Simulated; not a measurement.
# SbSI (Pnma): a band-gap study from LDA to G0W0 at the band limit, part 3 of 3

Wanted: the gap of SbSI (Pnma) by functionals, hybrids and G0W0, carried to the basis limit, with what remains uncertain.

Density functionals, hybrids, G0W0, plane waves, PAW. Known limits of the many-body steps: not at the basis limit; no spin-orbit coupling; coarse k mesh.

So far. Step 10 (G0W0@HSE06, 2×4×2 mesh, 1064 empty bands, screening to …): Against the run with 2×4×2 mesh, 1064 empty bands, screening to 120 eV on LDA, the gap moves by +0.30 eV, while the start moved by +0.74 eV. Step 11 (G0W0@LDA, 2×4×2 mesh, 1064 empty bands, screening to …): Against the run with 2×4×2 mesh, 1064 empty bands, screening to 120 eV, the gap moves by −0.011 eV.

The database entry behind the starting cell differs from later determinations by our own check (chain axis about 1.5 % long), so it need not match the best structure at ambient conditions.

In doubt: masses and optical values from hybrid runs of this build are listed as unsure (steps 10, 13), which bears on the screening that GW takes from such a start.

## 12. G0W0@LDA, 2×4×2 mesh, 1578 empty bands, screening to 156 eV, hard PAW files

Level of this step: G0W0 on LDA, plane waves, PAW.

Other atomic data (hard PAW) test the pseudisation: the cutoff goes from 420 to 520 eV and the valence electrons from 152 to 176, which opens shells that were frozen. Bands and screening cutoff change too, so the step is no clean test of the files.

Input file input.yaml:

```yaml
crystal:
  lattice:
    - [8.49, 0.0, 0.0]
    - [0.0, 4.16, 0.0]
    - [0.0, 0.0, 10.1]
  atoms:
    - { symbol: Sb, position: [0.1164504664, 0.25, 0.8747998122] }
    - { symbol: Sb, position: [0.8835495336, 0.75, 0.1252001878] }
    - { symbol: Sb, position: [0.6164504664, 0.25, 0.6252001878] }
    - { symbol: Sb, position: [0.3835495336, 0.75, 0.3747998122] }
    - { symbol: S, position: [0.8426985438, 0.25, 0.9594393797] }
    - { symbol: S, position: [0.1573014562, 0.75, 0.0405606203] }
    - { symbol: S, position: [0.3426985438, 0.25, 0.5405606203] }
    - { symbol: S, position: [0.6573014562, 0.75, 0.4594393797] }
    - { symbol: I, position: [0.5156151656, 0.25, 0.1753025536] }
    - { symbol: I, position: [0.4843848344, 0.75, 0.8246974464] }
    - { symbol: I, position: [0.0156151656, 0.25, 0.3246974464] }
    - { symbol: I, position: [0.9843848344, 0.75, 0.6753025536] }
kpoints:
  mp_grid: { grid: [2, 4, 2] }
hamiltonian:
  xc: lda
  pseudopotentials: { kind: paw, source: dft }
scf:
  occupations: { method: fixed }
gw:
  n_empty_bands: 1578
  ecut_chi: 156.0
  qp_bands: [v4, c4]
  qp_kpoints: band_edges
  screening: { model: contour_deformation }
```

Launch:

```bash
dft run input.yaml --threads 3 --pin off --max-ram 92160MiB --backend cuda --events-out ev --progress --plain --runs-dir out --devices 1 --max-vram 13GiB
```

Numbers of over 12 decimals in the logs are rounded to 6 here.

The log of the run:

```text
GPUs: using 1 of 1 available (devices: 1).
[...]
GPU FFT provider: cuFFT
GPU libraries: cuBLAS 13.8.2, cuFFT 12.4.0, cuSOLVER 12.3.4
Crystal: 12 atoms, lattice volume = 356.716 Å³
Basis set: ecut = 520 eV, 9617 PW (Γ)
Bands: 106, of which v1, the nominal top of the filled ones, is band 88 counted from 1 (87 counted from 0)
Symmetry: 8 space group operations
[...]
k-points: 12 of 16
[...]
0    92      9.3769   -10.1349    -3.7293   -14.1497  0.7534     9.6640     9.6624  root
[...]
11    89      9.6645    -9.6978    -3.8601   -13.8849  0.7559     9.9936     9.9915  root
    11    90      9.6645    -9.6978    -3.8601   -13.8849  0.7559     9.9936     9.9915  root
    11    91      9.6645    -9.6978    -3.8601   -13.8849  0.7559     9.9936     9.9915  root
    11    92      9.6645    -9.6978    -3.8601   -13.8849  0.7559     9.9936     9.9915  root
[key lines of the parts left out:]
SCF converged after 9 iterations
Free energy (F): -69354.115787 eV
Fermi energy:    7.075639 eV
```

Elapsed: 2.9 min, on 1 × NVIDIA H100 80GB HBM3 (shared by 6 runs) with 3 threads of AMD EPYC 7R13 (Zen 3), shared host; peak memory 9.1 GiB; 4.5 min of CPU time.

This step gave:

| Property | Result |
| --- | --- |
| bands summed | 1666 |
| RPA ε∞ on this mesh (eigenvalues) | 7.155, 10.41, 14.28 |
| plane waves in the screening matrix | 1585 |
| G0W0 gap on the mesh | 2.180 eV |
| k of the valence top | 0, -0.5, -0.5 |
| k of the conduction bottom | -0.5, 0, -0.5 |
| starting gap on the mesh | 1.445 eV |
| least direct G0W0 gap on the computed points | 2.439 eV |

Against the run with 2×4×2 mesh, 1064 empty bands, screening to 120 eV, the gap moves by +0.03 eV.

## 13. G0W0@PBE0, 2×4×2 mesh, 1064 empty bands, screening to 120 eV

This step: G0W0 on PBE0, plane waves, PAW.

input.yaml: that of step 12 with these lines changed.

```diff
@@ -21,4 +21,3 @@
 hamiltonian:
-  xc: lda
-  pseudopotentials: { kind: paw, source: dft }
+  xc: pbe0
 scf:
@@ -26,4 +25,4 @@
 gw:
-  n_empty_bands: 1578
-  ecut_chi: 156.0
+  n_empty_bands: 1064
+  ecut_chi: 120.0
   qp_bands: [v4, c4]
```

The log of the run:

```text
GPUs: using 1 of 1 available (devices: 1).
[...]
GPU FFT provider: cuFFT
GPU libraries: cuBLAS 13.8.2, cuFFT 12.4.0, cuSOLVER 12.3.4
Crystal: 12 atoms, lattice volume = 356.716 Å³
Basis set: ecut = 420 eV, 6941 PW (Γ)
Bands: 92, of which v1, the nominal top of the filled ones, is band 76 counted from 1 (75 counted from 0)
Symmetry: 8 space group operations
[...]
k-points: 12 of 16
[...]
0    79      9.5033    -9.8570    -3.3498   -13.0659  0.8035     9.3626     9.3624  root
     0    80      9.6719    -9.5379    -3.4847   -12.8189  0.8015     9.4686     9.4681  root
[...]
11    77      9.9920    -9.2686    -3.5375   -12.6169  0.8024     9.8032     9.8028  root
    11    78      9.9920    -9.2686    -3.5375   -12.6169  0.8024     9.8032     9.8028  root
    11    79      9.9920    -9.2686    -3.5375   -12.6169  0.8024     9.8032     9.8028  root
    11    80      9.9920    -9.2686    -3.5375   -12.6169  0.8024     9.8032     9.8028  root
[key lines of the parts left out:]
Free energy (F): -59632.839693 eV
Fermi energy:    5.960192 eV
```

Elapsed: 5.2 min, on 1 × NVIDIA H100 80GB HBM3 (shared by 6 runs) with 3 threads; peak memory 5.4 GiB; 7.1 min of CPU time.

Numbers from this step:

```
bands summed                                 : 1140
RPA ε∞ on this mesh (eigenvalues)            : 4.965, 6.441, 8.524
plane waves in the screening matrix          : 1063
G0W0 gap on the mesh                         : 2.629 eV
k of the valence top                         : 0, -0.5, -0.5
k of the conduction bottom                   : -0.5, 0, -0.5
starting gap on the mesh                     : 2.831 eV
least direct G0W0 gap on the computed points : 2.907 eV
```

Against the run with 2×4×2 mesh, 1064 empty bands, screening to 120 eV on HSE06, the gap moves by +0.18 eV, while the start moved by +0.64 eV.

## 14. The ladder

Times are wall times on 1 × NVIDIA H100 80GB HBM3 (shared by 6 runs) with 3 threads of AMD EPYC 7R13 (Zen 3), shared host, good to a factor of about two. G0W0 rows are gaps on the mesh, lowered by the amount that the mesh misses the start's edges, a rough step that assumes the same correction there.

```csv
level,gap (eV),least direct gap (eV),time
LDA,1.44,1.59,14 s
LDA+SOC,1.26,1.40,15 s
HSE06,2.18,2.40,57 s
PBE0,2.82,3.05,72 s
G0W0@LDA (174 empty bands),2.03,-,21 s
G0W0@LDA (494 empty bands),2.09,-,55 s
G0W0@LDA (1064 empty bands),2.15,-,93 s
G0W0@HSE06 (1064 empty bands),2.45,-,5.9 min
"G0W0@LDA (1064 empty bands, plasmon pole)",2.14,-,2.2 min
"G0W0@LDA (1578 empty bands, hard PAW)",2.18,-,2.9 min
G0W0@PBE0 (1064 empty bands),2.62,-,5.2 min
```

## 15. Adding up the best estimate

```csv
term,eV,running total (eV)
"G0W0 on the mesh, top rung",2.149,2.149
"to the limit, by a line in one over the bands through the two top rungs",+0.056,2.205
"spin-orbit change, from LDA",−0.184,2.021
```

Changes that are not added in, each against a run with equal bands and cutoff:

```csv
change,eV
start HSE06,+0.30
plasmon pole in place of full frequency,−0.01
start PBE0,+0.48
```

## 16. What came out

| Property | Result |
| --- | --- |
| LDA gap | 1.44 eV, indirect |
| HSE06 | 2.18 eV |
| PBE0 | 2.82 eV |
| G0W0, top rung on the mesh | 2.15 eV |
| best estimate, G0W0@LDA with spin-orbit change | 2.02 eV |
| GW settings of the top rung | 2×4×2 mesh, 1064 empty bands, screening to 120 eV |
| known limits | one-shot GW, static lattice; one k mesh, untested; coarse k mesh |

What this shows: The best estimate for G0W0@LDA is 2.02 eV, indirect by LDA+SOC, against 1.26 eV at the start (both with spin-orbit coupling). The pair of rungs below gives a limit −0.06 eV away. On hard PAW files with 1666 bands the gap on the mesh is 2.18 eV, against a limit of 2.20 eV on default PAW files; that run is itself short of its own limit, so the pair doesn't isolate the files. Of the changes left open the largest, +0.48 eV, comes from starting at PBE0. Among the functionals HSE06 comes nearest: −0.02 eV from the estimate without its spin-orbit term (2.20 eV). That ranking leans on the start chosen for G0W0. The RPA ε∞ on the GW mesh averages 10.6 against 10.7 from perturbation theory, which takes a denser mesh of its own and holds the xc response as well. The coupling also moves a band edge to another k point, so its change of the gap does not carry over to G0W0 exactly. All runs took 23 min, 81 % of it in G0W0. The 2×4×2 mesh is coarse for this cell (its supercell is 17 Å along the shortest edge). The RPA ε∞ on it, from the LDA start, is 7.15, 10.40 and 14.28; such meshes misread the long-range screening, most where the gap is narrow.

[Paths, hosts, dates, memory and timing lines, banners, echoed tables and standing remarks are left out of the program output.]

[Logs are printed without paths, hosts, clocks, repeated set-up lines and the standing remarks that a program may print on its own settings, such as how far it seeks lower states.]

[Runs of the session that timed out or met a known fault of the program may be left out.]

[Cells called generated may have been cut or substituted from an entry of the Crystallography Open Database or the Materials Project.]

[Hosts, paths, dates, database ids (printed as entryN), source tags and the programs' standing remarks are cut or masked in the printed files.]
